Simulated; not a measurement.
## What goes wrong in a band-gap calculation: SrZrS3 (Pnma)

How do typical input mistakes show in the output? The test case is SrZrS3 (Pnma).

Main program and level: unnamed code; DFT, LDA, plane waves, PAW.

### Step 1. The structure

The structure is orthorhombic, space group Pnma (No. 62). Conventional cell: a = 7.103 Å, b = 9.758 Å, c = 6.731 Å, α = 90.00°, β = 90.00°, γ = 90.00°. Nearest to Sr lie 8 S at 2.96 to 3.38 Å. Nearest to Zr lie 6 S at 2.53 to 2.56 Å. Nearest to S lie 2 Zr at 2.53 Å and 2 Sr at 2.96 to 2.97 Å. Nearest to S lie 2 Zr at 2.54 to 2.56 Å and 3 Sr at 3.00 to 3.38 Å. Farther neighbours and most contacts between anions are not listed.

Geometry: measured lattice cell, ions relaxed with LDA; the structure entry is the Materials Project's. The runs that relaxed it are not among those shown. The default PAW set here is soft_2. Its files were made with PBE.

### Step 2. The sound run: LDA bands

The cheap functional maps the bands first; the places of the edges decide which points the dearer methods must see.

input.yaml

```yaml
crystal:
  lattice:
    - [7.103, 0.0, 0.0]
    - [0.0, 9.758, 0.0]
    - [0.0, 0.0, 6.731]
  atoms:
    - { symbol: Sr, position: [0.0807734878, 0.25, 0.4749540424] }
    - { symbol: Sr, position: [0.4192265122, 0.75, 0.9749540424] }
    - { symbol: Sr, position: [0.5807734878, 0.25, 0.0250459576] }
    - { symbol: Sr, position: [0.9192265122, 0.75, 0.5250459576] }
    - { symbol: Zr, position: [0.0, 0.0, 0.0] }
    - { symbol: Zr, position: [0.5, 0.0, 0.5] }
    - { symbol: Zr, position: [0.5, 0.5, 0.5] }
    - { symbol: Zr, position: [0.0, 0.5, 0.0] }
    - { symbol: S, position: [0.5196191056, 0.75, 0.4027317532] }
    - { symbol: S, position: [0.9803808944, 0.25, 0.9027317532] }
    - { symbol: S, position: [0.0196191056, 0.75, 0.0972682468] }
    - { symbol: S, position: [0.4803808944, 0.25, 0.5972682468] }
    - { symbol: S, position: [0.3026785416, 0.0502321797, 0.1933251528] }
    - { symbol: S, position: [0.1973214584, 0.9497678203, 0.6933251528] }
    - { symbol: S, position: [0.8026785416, 0.4497678203, 0.3066748472] }
    - { symbol: S, position: [0.6973214584, 0.5502321797, 0.8066748472] }
    - { symbol: S, position: [0.3026785416, 0.4497678203, 0.1933251528] }
    - { symbol: S, position: [0.1973214584, 0.5502321797, 0.6933251528] }
    - { symbol: S, position: [0.8026785416, 0.0502321797, 0.3066748472] }
    - { symbol: S, position: [0.6973214584, 0.9497678203, 0.8066748472] }
kpoints:
  mp_grid: { grid: [4, 2, 4] }
  band_path:
    path:
      - [[0.0, 0.0, 0.0], [0.5, 0.0, 0.0], [0.5, 0.5, 0.0], [0.0, 0.5, 0.0], [0.0, 0.0, 0.0], [0.0, 0.0, 0.5], [0.5, 0.0, 0.5], [0.5, 0.5, 0.5], [0.0, 0.5, 0.5], [0.0, 0.0, 0.5]]
      - [[0.5, 0.0, 0.0], [0.5, 0.0, 0.5]]
      - [[0.0, 0.5, 0.0], [0.0, 0.5, 0.5]]
      - [[0.5, 0.5, 0.0], [0.5, 0.5, 0.5]]
    npoints: 10
hamiltonian:
  xc: lda
scf:
  occupations: { method: fermi_dirac, width: 0.02 }
  n_extra_bands: 10
output:
  eigenvalues: true
  write_density: true
  write_potential: true
  elf: true
  volumetric_format: npy
```

Command:

```sh
$ dft run input.yaml --threads 3 --pin off --max-ram 92160MiB --backend cuda --events-out ev --progress --plain --runs-dir out --devices 1 --max-vram 13GiB
```

Numbers of over 12 decimals in the logs are rounded to 6 here.

The program printed:

```text
scf.n_extra_bands = 10 over 80 filled bands (N_el = 160.0): the run solves 90 bands
GPUs: using 1 of 1 available (devices: 1).
Engine: dft, x86_64-unknown-linux-gnu
Pseudopotentials: kind: paw
Pseudopotential: Sr, paw, valence charge 10, recommended cutoff 420 eV (normal), Sr.paw
Pseudopotential: Zr, paw, valence charge 12, recommended cutoff 420 eV (normal), Zr.paw
Pseudopotential: S, paw, valence charge 6, recommended cutoff 420 eV (normal), S.paw
Functional definition: SPW92
  exchange = slater_x
  correlation = pw_c
device memory: the entry about to start is reckoned to put 6.7 GiB on a device that reports 44.3 GiB free (of which the cap on the GPU budget leaves the run 13.0 GiB)
GPU FFT provider: cuFFT
GPU libraries: cuBLAS 13.8.2, cuFFT 12.4.0, cuSOLVER 12.3.4
Crystal: 20 atoms, lattice volume = 466.533 Å³
Basis set: ecut = 420 eV, 9129 PW (Γ)
Bands: 90, of which v1, the nominal top of the filled ones, is band 80 counted from 1 (79 counted from 0)
Symmetry: 8 space group operations
Space group: Pnma (ITA 62), of the structure as read, at distance tolerance 7.8e-5 Å
k-points: 18 of 32
Non-local potential: Sr, projectors of the file, l = 0: 3, l = 1: 2, l = 2: 2
Non-local potential: Zr, projectors of the file, l = 0: 3, l = 1: 2, l = 2: 2, l = 3: 2
Non-local potential: S, projectors of the file, l = 0: 2, l = 1: 2, l = 2: 2
PAW form: soft (Blöchl's): semilocal exchange-correlation on the pseudo side does not see the compensation charge
PAW frozen core: Sr, regenerated for the run's functional, and the local potential with it (the file was generated under x = pbe(κ = 0.804, μ = 0.219515), c = pbe(β = 0.066725))
PAW frozen core: Zr, regenerated for the run's functional, and the local potential with it (the file was generated under x = pbe(κ = 0.804, μ = 0.219515), c = pbe(β = 0.066725))
PAW frozen core: S, regenerated for the run's functional, and the local potential with it (the file was generated under x = pbe(κ = 0.804, μ = 0.219515), c = pbe(β = 0.066725))
PAW one-centre angular grid: Sr, 110 points (default); XC on 64 Gauss nodes
PAW one-centre angular grid: Zr, 590 points (default); XC on 64 Gauss nodes
PAW one-centre angular grid: S, 110 points (default); XC on 64 Gauss nodes
Initial density: superposition of atomic densities (neutral atoms: chi_scale 0, normalization atom), corrected by the library's trained network
Initial wavefunctions: pseudopotential atomic-orbital guess
GPU buffer pool allocated for 155520 grid points (all kernels)
GPU transforms: local potential and band sums: pruned to the plane-wave sphere, on 48×72×45
Functional: x = slater, c = lda
SCF iter   1: F=—  HF=-40559.038380 eV  |F-HF|=—  |Δ(HF+E_count)|=         —  Δρ=6.98e-3  dr2=3.31e-1  ethr=1.77e-3  ⟨swp⟩=8.8  Hψ=7854  notcnv=0  defer=1
preconditioner: auto → Resta (q_TF=auto, 2.283 Å⁻¹)  ε∞=5.5  [insulator: Δε(μ)=0.937 eV  Ē_g=8.839 eV  σ=0.020 eV  W_gap=1.00  n_scr=98 (ndim 8)  ℏωp=18.8 eV  f_vac=0.002  D(μ)=0.00/eV (n_scr^D=0)  ε∞_Penn≈5.5]
SCF iter   2: F=—  HF=-40558.976362 eV  |F-HF|=—  |Δ(HF+E_count)|=   6.20e-2  Δρ=2.97e-3  dr2=2.62e-2  ethr=2.07e-4  ⟨swp⟩=2.9  Hψ=2763  notcnv=0  defer=66
SCF iter   3: F=—  HF=-40558.970957 eV  |F-HF|=—  |Δ(HF+E_count)|=   5.41e-3  Δρ=1.41e-3  dr2=7.26e-3  ethr=1.64e-5  ⟨swp⟩=1.0  Hψ=1554  notcnv=0  defer=66
SCF iter   4: F=—  HF=-40558.969283 eV  |F-HF|=—  |Δ(HF+E_count)|=   1.67e-3  Δρ=1.62e-4  dr2=1.33e-4  ethr=4.54e-6  ⟨swp⟩=2.6  Hψ=2684  notcnv=0  defer=66
SCF iter   5: F=—  HF=-40558.969838 eV  |F-HF|=—  |Δ(HF+E_count)|=   5.56e-4  Δρ=3.57e-5  dr2=8.56e-6  ethr=8.31e-8  ⟨swp⟩=2.1  Hψ=2595  notcnv=0  defer=66
SCF iter   6: F=—  HF=-40558.969689 eV  |F-HF|=—  |Δ(HF+E_count)|=   1.50e-4  Δρ=1.19e-5  dr2=1.04e-6  ethr=5.35e-9  ⟨swp⟩=2.0  Hψ=2398  notcnv=0  defer=66
SCF iter   7: F=—  HF=-40558.969689 eV  |F-HF|=—  |Δ(HF+E_count)|=  3.64e-11  Δρ=3.83e-6  dr2=1.05e-7  ethr=6.53e-10  ⟨swp⟩=2.0  Hψ=2403  notcnv=0  defer=66
SCF iter   8: F=-40558.969689 eV  HF=-40558.969689 eV  |F-HF|=1.01e-9  |Δ(HF+E_count)|=  7.06e-10  Δρ=8.67e-7  dr2=6.58e-9  ethr=6.25e-11  ⟨swp⟩=9.4  Hψ=5305  notcnv=0
SCF 1 converged in 8 iterations: F = -40558.969689 eV  dr2 = 6.58e-9
[...]
device memory: the entry about to start is reckoned to put 6.4 GiB on a device that reports 44.3 GiB free (of which the cap on the GPU budget leaves the run 13.0 GiB)
NSCF: frozen V_eff on 124 k-points
SCF converged after 8 iterations
Free energy (F): -40558.969689 eV
Harris-Foulkes:  -40558.969689 eV  (|F-HF|=1.01e-9)
Internal energy: -40558.969689 eV  (E = F + TS)
E sigma→0 (E₀):  -40558.969689 eV
Fermi energy:    7.521928 eV
--- Per-component energies (eV) ---
  E_band       = -979.900562
  E_kinetic    = 3606.313932
  E_local      = -7416.901036  (includes V_loc(G=0)·N_el)
  E_nonlocal   = 1502.277040
  E_hartree    = 2185.633682
  E_xc         = -2491.752104
  E_vxc        = -2473.287715  (∫ρ·V_xc dr)
  E_paw        = -28607.682323  (= ΣΔE_a)
  E_vpaw       = -569.572738  (= ΣTr[D̂ρ^β])
  E_aug_tail   = 0.000101  (compensation charges beyond the density's cutoff)
  E_ewald      = -9341.355494
  E_core_change = 4.496516  (= ΣΔE_core)
  E_smearing   = -0.000000  (= −TS)
  E_closure    = -0.000000  (closes the sum)
  Σ components = -40558.969689   (vs F -40558.969689, Δ=0.00e0)
--- Band table (eV; the first three rows and the last of 18) ---
  k-point 0: bands = [... 76 lower, 6.7329, 6.9386, 6.9439, 6.9834, 8.0655, 8.1033, 8.2003, 8.3421, ... 6 higher]
  k-point 1: bands = [... 76 lower, 6.5025, 6.5857, 6.6454, 6.6848, 8.4663, 8.4744, 8.5212, 8.6924, ... 6 higher]
  k-point 2: bands = [... 76 lower, 6.3459, 6.3459, 6.5570, 6.5570, 9.0961, 9.0961, 9.0979, 9.0979, ... 6 higher]
  k-point 17: bands = [... 76 lower, 6.4691, 6.4691, 6.4691, 6.4691, 9.0113, 9.0113, 9.0113, 9.0113, ... 6 higher]
```

It took 17 s on 1 × NVIDIA H100 80GB HBM3 (shared by 6 runs) with 3 threads of AMD EPYC 7R13 (Zen 3), shared host; peak memory 1.3 GiB.

In the SCF lines HF is the Harris–Foulkes energy and dr2 the Hartree energy of the density residual, in eV; the loop may stop once dr2 is under the threshold and the program's other checks hold. Hψ counts applications of the Hamiltonian.

This step gave:

- filled bands: 80
- gap: 1.082 eV
- valence top at: Γ
- conduction bottom at: Γ
- least direct gap: 1.082 eV

The gap is direct, at Γ.

### Step 3. Faulty input 1

Changes to input.yaml since step 2:

```diff
@@ -30,7 +30,11 @@
     path:
-      - [[0.0, 0.0, 0.0], [0.5, 0.0, 0.0], [0.5, 0.5, 0.0], [0.0, 0.5, 0.0], [0.0, 0.0, 0.0], [0.0, 0.0, 0.5], [0.5, 0.0, 0.5], [0.5, 0.5, 0.5], [0.0, 0.5, 0.5], [0.0, 0.0, 0.5]]
-      - [[0.5, 0.0, 0.0], [0.5, 0.0, 0.5]]
-      - [[0.0, 0.5, 0.0], [0.0, 0.5, 0.5]]
-      - [[0.5, 0.5, 0.0], [0.5, 0.5, 0.5]]
-    npoints: 10
+      - [0.0, 0.0, 0.0]
+      - [0.5, 0.0, 0.0]
+      - [0.5, 0.5, 0.0]
+      - [0.0, 0.5, 0.0]
+      - [0.0, 0.0, 0.5]
+      - [0.5, 0.0, 0.5]
+      - [0.5, 0.5, 0.5]
+      - [0.0, 0.5, 0.5]
+    npoints: 1
 hamiltonian:
@@ -38,9 +42,6 @@
 scf:
-  occupations: { method: fermi_dirac, width: 0.02 }
+  occupations: { method: fixed }
   n_extra_bands: 10
+  max_iter: 3
 output:
   eigenvalues: true
-  write_density: true
-  write_potential: true
-  elf: true
-  volumetric_format: npy
```

The program printed:

```text
scf.n_extra_bands = 10 over 80 filled bands (N_el = 160.0): the run solves 90 bands
GPUs: using 1 of 1 available (devices: 1).
[... 8 set-up lines left out ...]
device memory: the entry about to start is reckoned to put 6.7 GiB on a device that reports 43.9 GiB free (of which the cap on the GPU budget leaves the run 13.0 GiB)
GPU FFT provider: cuFFT
GPU libraries: cuBLAS 13.8.2, cuFFT 12.4.0, cuSOLVER 12.3.4
Crystal: 20 atoms, lattice volume = 466.533 Å³
Basis set: ecut = 420 eV, 9129 PW (Γ)
Bands: 90, of which v1, the nominal top of the filled ones, is band 80 counted from 1 (79 counted from 0)
[... 2 set-up lines left out ...]
k-points: 18 of 32
[... 12 set-up lines left out ...]
GPU buffer pool allocated for 155520 grid points (all kernels)
GPU transforms: local potential and band sums: pruned to the plane-wave sphere, on 48×72×45
[... 1 set-up line left out ...]
SCF iter   1: F=—  HF=-40559.041086 eV  |F-HF|=—  |Δ(HF+E_count)|=         —  Δρ=6.92e-3  dr2=3.25e-1  ethr=1.77e-3  ⟨swp⟩=10.1  Hψ=19317  notcnv=0
preconditioner: auto → Resta (q_TF=auto, 2.283 Å⁻¹)  ε∞=5.5  [insulator: Δε(μ)=0.938 eV  Ē_g=8.839 eV  n_scr=98 (ndim 8)  ℏωp=18.8 eV  f_vac=0.002  ε∞_Penn≈5.5]
SCF iter   2: F=—  HF=-40558.975731 eV  |F-HF|=—  |Δ(HF+E_count)|=   6.54e-2  Δρ=2.99e-3  dr2=2.61e-2  ethr=2.03e-4  ⟨swp⟩=7.5  Hψ=10685  notcnv=0
SCF iter   3: F=—  HF=-40558.970874 eV  |F-HF|=—  |Δ(HF+E_count)|=   4.86e-3  Δρ=1.36e-3  dr2=6.63e-3  ethr=1.63e-5  ⟨swp⟩=5.4  Hψ=8610  notcnv=0
Error: did not converge after 3 iterations: dr2 = 6.63e-3 (threshold 1.00e-7), under the density mixer `msr1`, which `scf.mixing.algorithm: auto` chose by the deck's other keys (type `scf.mixing.algorithm: msr1` to keep it); at k-index 0, counted from 0 in this SCF's own list of k-points, the highest band that the last eigensolve's fill by count filled, 6.999296 eV, and the lowest that it left empty, 8.074993 eV, lay [...]
```

Wall time 6.8 s (1 × NVIDIA H100 80GB HBM3 (shared by 6 runs) with 3 threads); peak memory 0.94 GiB.

What is the fault?

The run stopped without converging, so none of its numbers is a property of the system.

The program's message: “Error: did not converge after 3 iterations: dr2 = 6.63e-3 (threshold 1.00e-7), under the density mixer `msr1`, which `scf.mixing.algorithm: auto` chose by the deck's other keys (type `scf.mixing.algor …”

The fault: too few SCF iterations. The loop ends before the density is self-consistent.

### Step 4. Faulty input 2

Changes to input.yaml since step 3:

```diff
@@ -27,14 +27,3 @@
 kpoints:
-  mp_grid: { grid: [4, 2, 4] }
-  band_path:
-    path:
-      - [0.0, 0.0, 0.0]
-      - [0.5, 0.0, 0.0]
-      - [0.5, 0.5, 0.0]
-      - [0.0, 0.5, 0.0]
-      - [0.0, 0.0, 0.5]
-      - [0.5, 0.0, 0.5]
-      - [0.5, 0.5, 0.5]
-      - [0.0, 0.5, 0.5]
-    npoints: 1
+  mp_grid: { grid: [1, 1, 1] }
 hamiltonian:
@@ -42,5 +31,4 @@
 scf:
-  occupations: { method: fixed }
+  occupations: { method: fermi_dirac, width: 0.02 }
   n_extra_bands: 10
-  max_iter: 3
 output:
```

The program printed:

```text
[...]
GPUs: using 1 of 1 available (devices: 1).
[...]
GPU FFT provider: cuFFT
GPU libraries: cuBLAS 13.8.2, cuFFT 12.4.0, cuSOLVER 12.3.4
Crystal: 20 atoms, lattice volume = 466.533 Å³
Basis set: ecut = 420 eV, 9129 PW (Γ)
Bands: 90, of which v1, the nominal top of the filled ones, is band 80 counted from 1 (79 counted from 0)
[... 1 set-up line left out ...]
[...]
k-points: 1
[...]
GPU buffer pool allocated for 155520 grid points (all kernels)
[...]
SCF iter   1: F=—  HF=-40554.285174 eV  |F-HF|=—  |Δ(HF+E_count)|=         —  Δρ=8.11e-3  dr2=4.47e-1  ethr=1.77e-3  ⟨swp⟩=8.0  Hψ=439  notcnv=0
[...]
SCF iter   8: F=-40554.158985 eV  HF=-40554.158985 eV  |F-HF|=3.44e-9  |Δ(HF+E_count)|=   2.02e-8  Δρ=1.31e-6  dr2=1.33e-8  ethr=6.25e-11  ⟨swp⟩=10.0  Hψ=400  notcnv=0
SCF 1 converged in 8 iterations: F = -40554.158985 eV  dr2 = 1.33e-8
[...]
SCF converged after 8 iterations
Free energy (F): -40554.158985 eV
[...]
Internal energy: -40554.158985 eV  (E = F + TS)
E sigma→0 (E₀):  -40554.158985 eV
Entropy (-TS):   -0.000000 eV (-0.000 meV/atom)
Fermi energy:    7.441166 eV
[...]
--- Band table (eV) ---
  k-point 0: bands = [... 76 lower, 6.8355, 7.0100, 7.0324, 7.0563, 7.8209, 7.8709, 7.9388, 8.0920, ... 6 higher]
```

Wall time 4.2 s (1 × NVIDIA H100 80GB HBM3 (shared by 6 runs) with 3 threads); peak memory 0.91 GiB.

It printed:

| Property | Result |
| --- | --- |
| Fermi energy | 7.441 eV |
| gap | 0.7646 eV |
| least direct gap | 0.7646 eV |

**Question.** What is the fault?

The run ended normally, though the input holds a fault or crude settings.

The fault: gap read at the zone centre alone. One k point gives a poor density, and only the levels at Γ. The gap by band count reads 0.76 eV against 1.08 eV.

### Step 5. Faulty input 3

Changes to input.yaml since step 4:

```diff
@@ -27,3 +27,3 @@
 kpoints:
-  mp_grid: { grid: [1, 1, 1] }
+  mp_grid: { grid: [4, 2, 4] }
 hamiltonian:
@@ -31,4 +31,5 @@
 scf:
-  occupations: { method: fermi_dirac, width: 0.02 }
+  occupations: { method: fixed }
   n_extra_bands: 10
+  mixing_beta: 0.3
 output:
```

Command:

```sh
$ dft run input.yaml --threads 3 --pin off --max-ram 92160MiB --backend cpu --events-out ev --progress --plain --runs-dir out
```

The program printed:

```text
Error: YAML parse error: error: line 34 column 3: unknown field `mixing_beta`, expected one of max_iter, algorithm, n_extra_bands, self_checks, convergence, lower_state_search, omitted_lower_state_checks, lower_solution_reach, mixing, occupations, eigensolver, initial_density, exx
  --> <input>:34:3
   |
32 |   occupations: { method: fixed }
33 |   n_extra_bands: 10
34 |   mixing_beta: 0.3
   |   ^ unknown field `mixing_beta`, expected one of max_iter, algorithm, n_extra_bands, self_checks, convergence, lower_state_search, omitted_lower_state_checks, lower_solution_reach, mixing, occupations, eigensolver, initial_density, exx
35 | output:
36 |   eigenvalues: true
   |
```

Elapsed: 0.05 s, on 3 threads; peak memory 0.028 GiB.

Q: What is the fault?

The run ended with an error.

The program's message: “Error: YAML parse error: error: line 34 column 3: unknown field `mixing_beta`, expected one of max_iter, algorithm, n_extra_bands, self_checks, convergence, lower_state_search, omitted_lower_state_che …”

The fault: a key or word of another program. The word belongs to another program; here the wavefunction cutoff is basis.ecutwfc, the mesh kpoints.mp_grid and the screened hybrid hse06.

### Step 6. Faulty input 4

Changes to input.yaml since step 5:

```diff
@@ -28,2 +28,13 @@
   mp_grid: { grid: [4, 2, 4] }
+  band_path:
+    path:
+      - [0.0, 0.0, 0.0]
+      - [0.5, 0.0, 0.0]
+      - [0.5, 0.5, 0.0]
+      - [0.0, 0.5, 0.0]
+      - [0.0, 0.0, 0.5]
+      - [0.5, 0.0, 0.5]
+      - [0.5, 0.5, 0.5]
+      - [0.0, 0.5, 0.5]
+    npoints: 1
 hamiltonian:
@@ -31,6 +42,8 @@
 scf:
-  occupations: { method: fixed }
+  occupations: { method: fermi_dirac, width: 0.02 }
   n_extra_bands: 10
-  mixing_beta: 0.3
+  max_iter: 60
 output:
   eigenvalues: true
+basis:
+  ecutwfc: 60
```

Command:

```sh
$ dft run input.yaml --threads 3 --pin off --max-ram 92160MiB --backend cuda --events-out ev --progress --plain --runs-dir out --devices 1 --max-vram 13GiB
```

The program printed:

```text
Warning: basis.ecutwfc = 60 eV is below the records' recommended 420 eV, and the density's cutoff is lower with it unless basis.ecutrho_ratio is high enough to keep the records' density cutoff: compare with a run at a higher cutoff
[...]
GPUs: using 1 of 1 available (devices: 1).
[...]
GPU FFT provider: cuFFT
GPU libraries: cuBLAS 13.8.2, cuFFT 12.4.0, cuSOLVER 12.3.4
Crystal: 20 atoms, lattice volume = 466.533 Å³
Basis set: ecut = 60 eV, 501 PW (Γ)
Bands: 90, of which v1, the nominal top of the filled ones, is band 80 counted from 1 (79 counted from 0)
[... 1 set-up line left out ...]
[...]
k-points: 18 of 32
[...]
GPU buffer pool allocated for 8100 grid points (all kernels)
[...]
SCF iter   1: F=—  HF=-39964.145632 eV  |F-HF|=—  |Δ(HF+E_count)|=         —  Δρ=2.51e-1  dr2=2.93e2  ethr=1.77e-3  ⟨swp⟩=8.1  Hψ=7459  notcnv=0
[...]
SCF iter   8: F=-39769.602413 eV  HF=-39769.602413 eV  |F-HF|=3.78e-8  |Δ(HF+E_count)|=   3.52e-8  Δρ=2.60e-6  dr2=6.66e-8  ethr=6.25e-11  ⟨swp⟩=11.7  Hψ=5809  notcnv=0
SCF 1 converged in 8 iterations: F = -39769.602413 eV  dr2 = 6.66e-8
[...]
NSCF: frozen V_eff on 8 k-points
SCF converged after 8 iterations
Free energy (F): -39769.602413 eV
[...]
Internal energy: -39769.602413 eV  (E = F + TS)
E sigma→0 (E₀):  -39769.602413 eV
Fermi energy:    9.797958 eV
[...]
--- Band table (eV; the first three rows and the last of 18) ---
  k-point 0: bands = [... 76 lower, 8.9325, 8.9813, 9.0359, 9.1108, 10.3993, 10.6699, 10.7366, 10.9489, ... 6 higher]
  k-point 1: bands = [... 76 lower, 8.7687, 8.7937, 8.8600, 8.8814, 11.0283, 11.1252, 11.1758, 11.6351, ... 6 higher]
  k-point 2: bands = [... 76 lower, 8.7285, 8.7285, 8.9541, 8.9541, 11.8091, 11.8091, 11.8512, 11.8512, ... 6 higher]
  k-point 17: bands = [... 76 lower, 8.9062, 8.9062, 8.9062, 8.9062, 11.6852, 11.6852, 11.6852, 11.6852, ... 6 higher]
```

Wall time 8.5 s (1 × NVIDIA H100 80GB HBM3 (shared by 6 runs) with 3 threads); peak memory 0.94 GiB; 14 s of CPU time.

It printed:

| Property | Result |
| --- | --- |
| Fermi energy | 9.798 eV |
| gap | 1.235 eV |
| least direct gap | 1.289 eV |

What is the fault?

The run ended normally, though the input holds a fault or crude settings.

The fault: cutoff far too low. The basis can't hold the pseudo-orbitals, so levels and energy are far off. The gap by band count reads 1.23 eV against 1.08 eV.

### Step 7. Outcome

| Item | Value |
| --- | --- |
| sound run | gap 1.08 eV |
| too few SCF iterations | not converged |
| gap read at the zone centre alone | converged, gap 0.76 eV |
| a key or word of another program | refused |
| cutoff far too low | converged, gap 1.23 eV |

What this shows: 2 of the 4 faulty inputs ran to the end and printed a gap: a normal exit is no proof of a sound input, and warnings, forces and pressure in the log are worth a look.

[Paths, hosts, dates, memory and timing lines, banners, echoed tables and standing remarks are left out of the program output.]

[Logs are printed without paths, hosts, clocks, repeated set-up lines and the standing remarks that a program may print on its own settings, such as how far it seeks lower states.]

[Runs of the session that timed out or met a known fault of the program may be left out.]

[Cells called generated may have been cut or substituted from an entry of the Crystallography Open Database or the Materials Project.]

[Hosts, paths, dates, database ids (printed as entryN), source tags and the programs' standing remarks are cut or masked in the printed files.]
